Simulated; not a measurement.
# Collinear magnetic orders of BaGd2NiO5

A self-consistent run ends on one state, which hangs on the start. Several orders of BaGd2NiO5 are therefore started and their energies compared.

Program: an electronic-structure code. Level of theory: PBEsol with U = 6 eV on Gd f and U = 6 eV on Ni d; plane-wave spin-polarised DFT, collinear, default PAW files, self-consistent single point. Results are calculated unless marked as measured.

## Step 1: Set-up

Symmetry: Immm, No. 71, orthorhombic system. The conventional cell has a = 3.788 Å, b = 5.755 Å, c = 11.332 Å, α = 90.00°, β = 90.00°, γ = 90.00°. Nearest to Ba lie 10 O at 2.88 to 2.93 Å. Gd has 7 O at 2.26 to 2.43 Å nearest. Nearest to Ni lie 6 O at 1.89 to 2.17 Å. O has 1 Ni at 2.17 Å and 3 Gd at 2.26 to 2.43 Å and 2 Ba at 2.93 Å nearest. O has 2 Ni at 1.89 Å and 2 Gd at 2.30 Å and 2 Ba at 2.88 Å nearest. Farther neighbours and most contacts between anions are not listed.

## Step 2: Run 1 (ferro +++)

The density is converged from the given moments; the state reached depends on that start.

All moments start parallel, the simplest order.

input.yaml reads:

```yaml
crystal:
  lattice:
    - [-1.89425, 2.8777, 5.6658]
    - [1.89425, -2.8777, 5.6658]
    - [1.89425, 2.8777, -5.6658]
  atoms:
    - { symbol: Ba, position: [0.5, 0.0, 0.5] }
    - { symbol: Gd, position: [0.2028, 0.2028, 0.0], spin: 7.0 }
    - { symbol: Gd, position: [0.7972, 0.7972, 0.0], spin: 7.0 }
    - { symbol: Ni, position: [0.0, 0.5, 0.5], spin: 2.0 }
    - { symbol: O, position: [0.3876, 0.6469, 0.7407] }
    - { symbol: O, position: [0.9062, 0.6469, 0.2593] }
    - { symbol: O, position: [0.6124, 0.3531, 0.2593] }
    - { symbol: O, position: [0.0938, 0.3531, 0.7407] }
    - { symbol: O, position: [0.0, 0.0, 0.0] }
magnetization:
  spin_polarized: true
kpoints:
  mp_grid: { grid: [8, 8, 8] }
hamiltonian:
  xc: pbesol
  hubbard:
    sites:
      - { species: Gd, l: f, u_eff: 6.0 }
      - { species: Ni, l: d, u_eff: 6.0 }
    projectors: ortho-atomic
scf:
  occupations: { method: fermi_dirac, width: 0.02 }
checkpoint:
  write: ground.run
  compress: false
  write_wavefunctions: false
  write_every: 100000
```

The run is started by

```sh
$ dft run input.yaml --threads 4 --pin off --max-ram 16384MiB --backend cpu --events-out ev --progress --plain --runs-dir out
```

Numbers of over 12 decimals in the logs are rounded to 6 here.

The log of the run:

```text
basis.fft_grid_basis auto: the FFT boxes are laid along the combinations [[1, 0, 1], [0, 1, 1], [0, 0, 1]] of the cell's own vectors, 5.755, 3.788 and 6.631 Å long. The dense box has 40×27×45 points. Along the cell's own vectors, as sized, it would have 45×45×45, 1.88 times as many. Of the 8 symmetry operations that the crystal satisfies within crystal.symmetry.tolerance (time reversal apart; of a slab, those that ke [...]
Engine: dft, aarch64-unknown-linux-gnu
Pseudopotentials: kind: paw
Pseudopotential: Ba, paw, valence charge 10, recommended cutoff 420 eV (normal), Ba.paw
Pseudopotential: Gd, paw, valence charge 18, recommended cutoff 420 eV (normal), Gd.paw
Pseudopotential: Ni, paw, valence charge 18, recommended cutoff 420 eV (normal), Ni.paw
Pseudopotential: O, paw, valence charge 6, recommended cutoff 420 eV (normal), O.paw
Functional definition: PBEsol
  exchange = pbesol_x
  correlation = pbesol_c
Crystal: 9 atoms, lattice volume = 123.539 Å³
Basis set: ecut = 420 eV, 2413 PW (Γ), FFT grids on a1+a3, a2+a3, a3
Bands: 66, of which v1, the nominal top of the filled ones, is band 47 counted from 1 (46 counted from 0)
Symmetry: 8 space group operations
Space group: Immm (ITA 71), of the structure as read, at distance tolerance 5.0e-5 Å
Magnetic group: BNS 71.533 (UNI 631), of the structure as read, at distance tolerance 5.0e-5 Å
k-points: 95 of 512
Non-local potential: Ba, projectors of the file, l = 0: 3, l = 1: 2, l = 2: 2, l = 3: 2
Non-local potential: Gd, projectors of the file, l = 0: 3, l = 1: 2, l = 2: 2, l = 3: 3
Non-local potential: Ni, projectors of the file, l = 0: 3, l = 1: 2, l = 2: 3, l = 3: 1
Non-local potential: O, projectors of the file, l = 0: 2, l = 1: 2, l = 2: 1
PAW form: soft (Blöchl's): semilocal exchange-correlation on the pseudo side does not see the compensation charge
PAW frozen core: Ba, regenerated for the run's functional, and the local potential with it (the file was generated under x = pbe(κ = 0.804, μ = 0.219515), c = pbe(β = 0.066725))
PAW frozen core: Gd, regenerated for the run's functional, and the local potential with it (the file was generated under x = pbe(κ = 0.804, μ = 0.219515), c = pbe(β = 0.066725))
PAW frozen core: Ni, regenerated for the run's functional, and the local potential with it (the file was generated under x = pbe(κ = 0.804, μ = 0.219515), c = pbe(β = 0.066725))
PAW frozen core: O, regenerated for the run's functional, and the local potential with it (the file was generated under x = pbe(κ = 0.804, μ = 0.219515), c = pbe(β = 0.066725))
PAW one-centre angular grid: Ba, 194 points (default); XC on 64 Gauss nodes
PAW one-centre angular grid: Gd, 590 points (default); XC on 64 Gauss nodes
PAW one-centre angular grid: Ni, 590 points (default); XC on 64 Gauss nodes
PAW one-centre angular grid: O, 110 points (default); XC on 64 Gauss nodes
Initial density: superposition of atomic densities (chi_scale 0.1, normalization cell, long waves kept (reshape's long-wave potential 0.02 eV rms))
Starting moments: Σ|m| = 16 μB on 3 of 9 sites
Initial wavefunctions: pseudopotential atomic-orbital guess
Functional: x = pbesol(κ = 0.804, μ = 0.123457), c = pbesol(β = 0.046)
SCF iter   1: F=—  HF=-32936.159511 eV  |F-HF|=—  |Δ(HF+E_count)|=         —  Δρ=8.98e-2 (↑5.39e-2 ↓8.98e-2)  dr2=1.33e1  dr2_m=2.19e0  M=15.459 μB ∫|m|=15.483 μB  β_m=0.30  ethr=3.10e-3  ⟨swp⟩=7.4  Hψ=51489  notcnv=0  defer=121
Mixer restart at iter 1: flushing history
preconditioner: auto → Kerker (q_TF=auto, 2.607 Å⁻¹)  [metal: Δε(μ)=0.005 eV  Ē_g=13.237 eV  σ=0.020 eV  W_gap=0.07  n_scr=38 (ndim 8)  ℏωp=30.3 eV  f_vac=0.000  D(μ)=2.55/eV (n_scr^D=10)]
spin=Collinear: Kerker preconditioning applied to the charge; magnetization (m = ρ↑ − ρ↓) channel mixes plain (no charge-response kernel on spin).
SCF iter   2: F=—  HF=-32935.227424 eV  |F-HF|=—  |Δ(HF+E_count)|=   9.32e-1  Δρ=4.05e-2 (↑2.69e-2 ↓4.05e-2)  dr2=2.12e0  dr2_m=6.58e-1  M=16.000 μB ∫|m|=16.053 μB  β_m=0.35  ethr=3.10e-3  ⟨swp⟩=3.0  Hψ=28001  notcnv=0  defer=1214
preconditioner: auto → Resta (q_TF=auto, 2.607 Å⁻¹)  ε∞=6.1  [insulator: Δε(μ)=0.292 eV  Ē_g=13.442 eV  σ=0.020 eV  W_gap=1.00  n_scr=38 (ndim 8)  ℏωp=30.3 eV  f_vac=0.000  D(μ)=0.00/eV (n_scr^D=0)  ε∞_Penn≈6.1]
spin=Collinear: Resta preconditioning applied to the charge; magnetization (m = ρ↑ − ρ↓) channel mixes plain (no charge-response kernel on spin).
SCF iter   3: F=—  HF=-32936.048685 eV  |F-HF|=—  |Δ(HF+E_count)|=   8.21e-1  Δρ=2.73e-2 (↑1.71e-2 ↓2.73e-2)  dr2=7.08e-1  dr2_m=3.36e-1  M=16.000 μB ∫|m|=16.055 μB  β_m=0.63  ethr=2.26e-3  ⟨swp⟩=3.0  Hψ=22350  notcnv=0  defer=1160
SCF iter   4: F=—  HF=-32937.613926 eV  |F-HF|=—  |Δ(HF+E_count)|=    1.57e0  Δρ=2.03e-2 (↑1.39e-2 ↓2.03e-2)  dr2=8.86e-1  dr2_m=4.68e-2  M=16.000 μB ∫|m|=16.103 μB  β_m=0.57  ethr=7.54e-4  ⟨swp⟩=3.2  Hψ=28150  notcnv=0  defer=1137
SCF iter   5: F=—  HF=-32937.464846 eV  |F-HF|=—  |Δ(HF+E_count)|=   1.49e-1  Δρ=7.06e-3 (↑2.57e-3 ↓7.06e-3)  dr2=8.00e-2  dr2_m=1.41e-2  M=16.000 μB ∫|m|=16.100 μB  β_m=0.71  ethr=7.54e-4  ⟨swp⟩=3.0  Hψ=26193  notcnv=0  defer=1137
SCF iter   6: F=—  HF=-32937.456752 eV  |F-HF|=—  |Δ(HF+E_count)|=   8.09e-3  Δρ=3.46e-3 (↑1.13e-3 ↓3.46e-3)  dr2=2.33e-2  dr2_m=2.41e-3  M=16.000 μB ∫|m|=16.097 μB  β_m=0.75  ethr=8.51e-5  ⟨swp⟩=3.1  Hψ=26062  notcnv=0  defer=1098
SCF iter   7: F=—  HF=-32937.453606 eV  |F-HF|=—  |Δ(HF+E_count)|=   3.15e-3  Δρ=7.39e-4 (↑6.02e-4 ↓7.39e-4)  dr2=1.25e-3  dr2_m=2.80e-4  M=16.000 μB ∫|m|=16.097 μB  β_m=0.74  ethr=2.48e-5  ⟨swp⟩=2.8  Hψ=21972  notcnv=0  defer=1098
Mixer restart at iter 7: flushing history
SCF iter   8: F=—  HF=-32935.095806 eV  |F-HF|=—  |Δ(HF+E_count)|=         —  Δρ=1.33e-3 (↑3.57e-4 ↓1.33e-3)  dr2=1.02e-3  dr2_m=7.10e-4  M=16.000 μB ∫|m|=16.102 μB  β_m=1.00  ethr=1.33e-6  ⟨swp⟩=3.5  Hψ=27300  notcnv=0  defer=1099
[...]
SCF iter  22: F=—  HF=-32937.453751 eV  |F-HF|=—  |Δ(HF+E_count)|=   8.15e-8  Δρ=1.40e-5 (↑1.24e-5 ↓1.40e-5)  dr2=4.88e-7  dr2_m=1.73e-8  M=16.000 μB ∫|m|=16.099 μB  β_m=0.59  ethr=1.16e-9  ⟨swp⟩=2.0  Hψ=23386  notcnv=0  defer=1090
SCF iter  23: F=—  HF=-32937.453751 eV  |F-HF|=—  |Δ(HF+E_count)|=         —  Δρ=1.30e-5 (↑1.35e-6 ↓1.30e-5)  dr2=5.91e-8  dr2_m=4.71e-8  M=16.000 μB ∫|m|=16.099 μB  β_m=1.00  ethr=5.19e-10  ⟨swp⟩=2.0  Hψ=21462  notcnv=0  defer=1090
Mixer restart at iter 23: flushing history
SCF iter  24: F=—  HF=-32935.642929 eV  |F-HF|=—  |Δ(HF+E_count)|=         —  Δρ=3.61e-2 (↑1.14e-3 ↓3.61e-2)  dr2=1.44e0  dr2_m=3.79e-1  M=15.945 μB ∫|m|=16.021 μB  ethr=5.32e-5  ⟨swp⟩=2.7  Hψ=17589  notcnv=0  defer=1090
Mixer restart at iter 24: flushing history
SCF iter  25: F=—  HF=-32937.453750 eV  |F-HF|=—  |Δ(HF+E_count)|=         —  Δρ=6.82e-6 (↑1.32e-6 ↓6.82e-6)  dr2=2.81e-8  dr2_m=1.25e-8  M=16.000 μB ∫|m|=16.099 μB  β_m=0.59  ethr=6.29e-11  ⟨swp⟩=4.6  Hψ=33844  notcnv=0  defer=1087
SCF iter  26: F=—  HF=-32937.453750 eV  |F-HF|=—  |Δ(HF+E_count)|=   2.57e-8  Δρ=5.23e-6 (↑1.61e-6 ↓5.23e-6)  dr2=1.82e-8  dr2_m=6.96e-9  M=16.000 μB ∫|m|=16.099 μB  β_m=0.79  ethr=2.98e-11  ⟨swp⟩=2.0  Hψ=23048  notcnv=0  defer=1087
SCF iter  27: F=-32937.453750 eV  HF=-32937.453750 eV  |F-HF|=1.17e-8  |Δ(HF+E_count)|=   2.52e-8  Δρ=4.04e-6 (↑1.83e-6 ↓4.04e-6)  dr2=1.68e-8  dr2_m=2.93e-9  M=16.000 μB ∫|m|=16.099 μB  ethr=1.93e-11  ⟨swp⟩=2.6  Hψ=34629  notcnv=0
SCF 1 converged in 27 iterations: F = -32937.453750 eV  dr2 = 1.68e-8
  greatest PAW one-centre occupation: 1.002 electrons in one spin orbital (limit 2), on the Ni atom at site 3 (counted from 0), in its partial waves of l = 1
Symmetry: 4 space group operations
k-points: 150 of 512
Initial density: read from a saved state, or passed on in memory by an earlier SCF of this step, an earlier step, the calling program or the single point that the run made first
Starting moments: Σ|m| = 16 μB on 3 of 9 sites; this step starts from the density that it was given
Initial wavefunctions: those read from a saved state, or passed on in memory by an earlier step or the calling program
iter 1 solved again at ethr=1.79e-11 eV; its pass at ethr=1.06e-6 eV (dr2=1.68e-8 eV) is discarded
SCF iter   1: F=—  HF=-32937.453750 eV  |F-HF|=—  |Δ(HF+E_count)|=         —  Δρ=4.04e-6 (↑1.82e-6 ↓4.04e-6)  dr2=1.68e-8  dr2_m=2.93e-9  M=16.000 μB ∫|m|=16.099 μB  ethr=1.79e-11  ⟨swp⟩=1.2  Hψ=92494  notcnv=0
preconditioner: auto → Resta (q_TF=auto, 2.607 Å⁻¹)  ε∞=5.4  [insulator: Δε(μ)=1.664 eV  Ē_g=14.360 eV  σ=0.020 eV  W_gap=1.00  n_scr=38 (ndim 8)  ℏωp=30.3 eV  f_vac=0.013  D(μ)=0.00/eV (n_scr^D=0)  ε∞_Penn≈5.4]
spin=Collinear: Resta preconditioning applied to the charge; magnetization (m = ρ↑ − ρ↓) channel mixes plain (no charge-response kernel on spin).
an SCF along what the orbitals of the run's state read of its open shells (or to have them read: on a GPU, or by another smearing), with 4 of the crystal's symmetry operations given up (150 k-points in place of 95), reached no lower state that the run goes on to. This is no proof of a minimum
SCF converged after 27 iterations
Magnetization: 16.0000 μB (55.0000 up, 39.0000 down)
Absolute magnetization: 16.1044 μB (∫|ρ↑−ρ↓|, with the PAW one-centre terms)
Spin contamination: 0.0184 ħ² per cell (⟨S²⟩ above its minimum at these occupations)
Per-site moments (μB) at R_I (Å): [(-0.000338298, 1.187051), (6.842439, 0.934098), (6.842439, 0.934098), (1.618951, 0.781378125), (0.025238, 0.893332), (0.025238, 0.893332), (0.025238, 0.893332), (0.025238, 0.893332), (0.046024, 0.781378125)]
Free energy (F): -32937.453750 eV
Harris-Foulkes:  -32937.453750 eV  (|F-HF|=1.17e-8)
Internal energy: -32937.453750 eV  (E = F + TS)
E sigma→0 (E₀):  -32937.453750 eV
Fermi energy:    13.715910 eV
--- Per-component energies (eV) ---
  E_band       = -297.134425
  E_kinetic    = 2137.384786
  E_local      = -10877.845724  (includes V_loc(G=0)·N_el)
  E_nonlocal   = 1517.502503
  E_hartree    = 4580.230532
  E_xc         = -1086.152191
  E_vxc        = -1226.742391  (∫ρ·V_xc dr)
  E_hubbard    = 1.502756  (on-site DFT+U / exact-exchange correction)
  E_vhub       = -64.280158  (the Hubbard potential's part of the band-sum identity)
  E_paw        = -20186.840186  (= ΣΔE_a)
  E_vpaw       = -943.633957  (= ΣTr[D̂ρ^β])
  E_aug_tail   = 0.012518  (compensation charges beyond the density's cutoff)
  E_ewald      = -9025.096248
  E_core_change = 1.847503  (= ΣΔE_core)
  E_smearing   = -0.000000  (= −TS)
  E_closure    = -0.000000  (closes the sum)
  Σ components = -32937.453750   (vs F -32937.453750, Δ=0.00e0)
Occupation matrices written to <dir>
```

It took 1.9 min on 4 threads of Arm Neoverse V2, shared host; peak memory 4 GiB; 7 min of CPU time.

Site moment by atom:

```tsv
atom	site moment (μB)
Ba1	0.00
Gd2	6.84
Gd3	6.84
Ni4	1.62
O5	0.03
O6	0.03
O7	0.03
O8	0.03
O9	0.05
```

The run ends ferromagnetic, with moments up to 6.84 μB.

## Step 3: Run 2 (ferri ++−)

Now an order with opposed moments, at the same cutoff and smearing.

The shells start from the occupation matrices of the lowest run so far, in the hope that the orders share one orbital state.

input.yaml reads:

```yaml
crystal:
  lattice:
    - [-1.89425, 2.8777, 5.6658]
    - [1.89425, -2.8777, 5.6658]
    - [1.89425, 2.8777, -5.6658]
  atoms:
    - { symbol: Ba, position: [0.5, 0.0, 0.5] }
    - { symbol: Gd, position: [0.2028, 0.2028, 0.0], spin: 7.0 }
    - { symbol: Gd, position: [0.7972, 0.7972, 0.0], spin: 7.0 }
    - { symbol: Ni, position: [0.0, 0.5, 0.5], spin: -2.0 }
    - { symbol: O, position: [0.3876, 0.6469, 0.7407] }
    - { symbol: O, position: [0.9062, 0.6469, 0.2593] }
    - { symbol: O, position: [0.6124, 0.3531, 0.2593] }
    - { symbol: O, position: [0.0938, 0.3531, 0.7407] }
    - { symbol: O, position: [0.0, 0.0, 0.0] }
magnetization:
  spin_polarized: true
kpoints:
  mp_grid: { grid: [8, 8, 8] }
hamiltonian:
  xc: pbesol
  hubbard:
    occupation_matrices:
      a1_more:
        matrix:
          - [0.998, 0.0, 0.0, 0.0, 0.0, 0.0, 0.0]
          - [0.0, 0.998, 0.0, 0.0, 0.0, 0.0, 0.0]
          - [0.0, 0.0, 0.998, 0.0, 0.0, 0.0, 0.0]
          - [0.0, 0.0, 0.0, 0.998, 0.0, 0.0, 0.0]
          - [0.0, 0.0, 0.0, 0.0, 0.998, 0.0, 0.0]
          - [0.0, 0.0, 0.0, 0.0, 0.0, 0.998, 0.0]
          - [0.0, 0.0, 0.0, 0.0, 0.0, 0.0, 0.998]
      a1_less:
        matrix:
          - [0.0134, 0.0, 0.0, 0.0002, 0.0, 0.0, 0.0]
          - [0.0, 0.0073, 0.0, 0.0, 0.0, 0.0004, 0.0]
          - [0.0, 0.0, 0.0136, 0.0, 0.0, 0.0, -0.0039]
          - [0.0002, 0.0, 0.0, 0.0071, 0.0, 0.0, 0.0]
          - [0.0, 0.0, 0.0, 0.0, 0.0091, 0.0, 0.0]
          - [0.0, 0.0004, 0.0, 0.0, 0.0, 0.006, 0.0]
          - [0.0, 0.0, -0.0039, 0.0, 0.0, 0.0, 0.0112]
      a2_more:
        matrix:
          - [0.998, 0.0, 0.0, 0.0, 0.0, 0.0, 0.0]
          - [0.0, 0.998, 0.0, 0.0, 0.0, 0.0, 0.0]
          - [0.0, 0.0, 0.998, 0.0, 0.0, 0.0, 0.0]
          - [0.0, 0.0, 0.0, 0.998, 0.0, 0.0, 0.0]
          - [0.0, 0.0, 0.0, 0.0, 0.998, 0.0, 0.0]
          - [0.0, 0.0, 0.0, 0.0, 0.0, 0.998, 0.0]
          - [0.0, 0.0, 0.0, 0.0, 0.0, 0.0, 0.998]
      a2_less:
        matrix:
          - [0.0134, 0.0, 0.0, 0.0002, 0.0, 0.0, 0.0]
          - [0.0, 0.0073, 0.0, 0.0, 0.0, 0.0004, 0.0]
          - [0.0, 0.0, 0.0136, 0.0, 0.0, 0.0, -0.0039]
          - [0.0002, 0.0, 0.0, 0.0071, 0.0, 0.0, 0.0]
          - [0.0, 0.0, 0.0, 0.0, 0.0091, 0.0, 0.0]
          - [0.0, 0.0004, 0.0, 0.0, 0.0, 0.006, 0.0]
          - [0.0, 0.0, -0.0039, 0.0, 0.0, 0.0, 0.0112]
      a3_more:
        matrix:
          - [0.9941, 0.0, 0.0, 0.0012, 0.0]
          - [0.0, 0.9915, 0.0, 0.0, 0.0]
          - [0.0, 0.0, 0.9976, 0.0, 0.0]
          - [0.0012, 0.0, 0.0, 0.9914, 0.0]
          - [0.0, 0.0, 0.0, 0.0, 0.9974]
      a3_less:
        matrix:
          - [0.7663, 0.0, 0.0, 0.3531, 0.0]
          - [0.0, 0.9865, 0.0, 0.0, 0.0]
          - [0.0, 0.0, 0.1537, 0.0, 0.0]
          - [0.3531, 0.0, 0.0, 0.4349, 0.0]
          - [0.0, 0.0, 0.0, 0.0, 0.9953]
    sites:
      - { site: 1, l: f, u_eff: 6.0, starting_ns: [{ spin: up, occupation_matrix: a1_more }, { spin: down, occupation_matrix: a1_less }] }
      - { site: 2, l: f, u_eff: 6.0, starting_ns: [{ spin: up, occupation_matrix: a2_more }, { spin: down, occupation_matrix: a2_less }] }
      - { site: 3, l: d, u_eff: 6.0, starting_ns: [{ spin: up, occupation_matrix: a3_less }, { spin: down, occupation_matrix: a3_more }] }
    projectors: ortho-atomic
scf:
  occupations: { method: fermi_dirac, width: 0.02 }
  lower_state_search: "off"
checkpoint:
  write: ground.run
  compress: false
  write_wavefunctions: false
  write_every: 100000
```

The log of the run:

```text
[...]
Crystal: 9 atoms, lattice volume = 123.539 Å³
Basis set: ecut = 420 eV, 2413 PW (Γ), FFT grids on a1+a3, a2+a3, a3
Bands: 66, of which v1, the nominal top of the filled ones, is band 47 counted from 1 (46 counted from 0)
Symmetry: 8 space group operations
[...]
k-points: 95 of 512
[...]
Starting moments: Σ|m| = 16 μB on 3 of 9 sites
[...]
SCF iter   1: F=—  HF=-32938.088812 eV  |F-HF|=—  |Δ(HF+E_count)|=         —  Δρ=6.68e-2 (↑6.68e-2 ↓4.69e-2)  dr2=7.33e0  dr2_m=1.35e0  M=12.000 μB ∫|m|=16.021 μB  β_m=0.30  ethr=3.10e-3  ⟨swp⟩=7.3  Hψ=51371  notcnv=0  defer=129
[...]
SCF iter   9: F=—  HF=-32937.435500 eV  |F-HF|=—  |Δ(HF+E_count)|=   3.52e-3  Δρ=2.71e-4 (↑2.71e-4 ↓1.67e-4)  dr2=1.17e-4  dr2_m=1.15e-5  M=12.000 μB ∫|m|=16.208 μB  β_m=0.30  ethr=2.72e-7  ⟨swp⟩=2.2  Hψ=21760  notcnv=0  defer=1482
[...]
spin-set hold released at iteration 9 (site moments contracting): the magnetisation degrees of freedom join the quasi-Newton model from the next iteration; the mixer history was flushed
SCF iter  10: F=—  HF=-32937.437453 eV  |F-HF|=—  |Δ(HF+E_count)|=   1.95e-3  Δρ=9.74e-5 (↑9.74e-5 ↓9.50e-5)  dr2=1.67e-5  dr2_m=6.20e-6  M=12.000 μB ∫|m|=16.209 μB  β_m=0.65  ethr=1.25e-7  ⟨swp⟩=2.2  Hψ=20394  notcnv=0  defer=1482
[...]
SCF iter  17: F=-32937.439510 eV  HF=-32937.439510 eV  |F-HF|=6.50e-8  |Δ(HF+E_count)|=   1.62e-8  Δρ=4.64e-6 (↑4.64e-6 ↓3.81e-6)  dr2=6.41e-8  dr2_m=5.18e-10  M=12.000 μB ∫|m|=16.215 μB  ethr=1.08e-11  ⟨swp⟩=2.0  Hψ=35768  notcnv=0
SCF 1 converged in 17 iterations: F = -32937.439510 eV  dr2 = 6.41e-8
[...]
SCF converged after 17 iterations
an eigenvalue changed by more than its tolerance at an iteration that met the thresholds in force, so the SCF went on 2 times, its first undamped step at iteration 16: the last check found none over its tolerance
Magnetization: 12.0000 μB (53.0000 up, 41.0000 down)
Absolute magnetization: 16.2141 μB (∫|ρ↑−ρ↓|, with the PAW one-centre terms)
[...]
Per-site moments (μB) at R_I (Å): [(0.00391109, 1.187051), (6.830942, 0.934098), (6.830942, 0.934098), (-1.619701, 0.781378125), (-0.076471, 0.893332), (-0.076471, 0.893332), (-0.076471, 0.893332), (-0.076471, 0.893332), (-0.072839, 0.781378125)]
Free energy (F): -32937.439510 eV
[...]
Internal energy: -32937.439510 eV  (E = F + TS)
E sigma→0 (E₀):  -32937.439510 eV
Fermi energy:    13.728490 eV
[...]
--- Specified on-site occupations, and those of the state reported ---
  electrons in the specified blocks: 22.4161 specified, 22.4314 found
  site 3 (l=d) ↑: largest change of an orbital's occupation 0.0015; electrons 3.3367 specified, 3.3365 found; spectral distance 0.0019
  site 2 (l=f) ↑: largest change of an orbital's occupation 0.0012; electrons 6.9860 specified, 6.9921 found; spectral distance 0.0024
[...]
site 1 (l=f) ↓: largest change of an orbital's occupation 0.0006; electrons 0.0677 specified, 0.0693 found; spectral distance 0.0008
[...]
site 3 (l=d) ↓: largest change of an orbital's occupation 0.0005; electrons 4.9720 specified, 4.9723 found; spectral distance 0.0004
Occupation matrices written to <dir>
```

It took 47 s on 4 threads; peak memory 1.5 GiB; 3.1 min of CPU time.

Site moment by atom:

```tsv
atom	site moment (μB)
Ba1	0.00
Gd2	6.83
Gd3	6.83
Ni4	-1.62
O5	-0.08
O6	-0.08
O7	-0.08
O8	-0.08
O9	-0.07
```

The run ends ferrimagnetic, with moments up to 6.83 μB, 1.58 meV an atom above the first run in free energy.

[end of part 1 of 4]

[Logs and program files are shortened in this print: banners, set-up blocks, solver, clock and traceback lines can be left out without a mark of their own.]

[Logs are printed without paths, hosts, clocks, repeated set-up lines and the standing remarks that a program may print on its own settings, such as how far it seeks lower states.]

[Hosts, paths, dates, database ids (printed as entryN), source tags and the programs' standing remarks are cut or masked in the printed files.]

[Where a cell is said to come from a database of computed structures, the database is the Materials Project.]
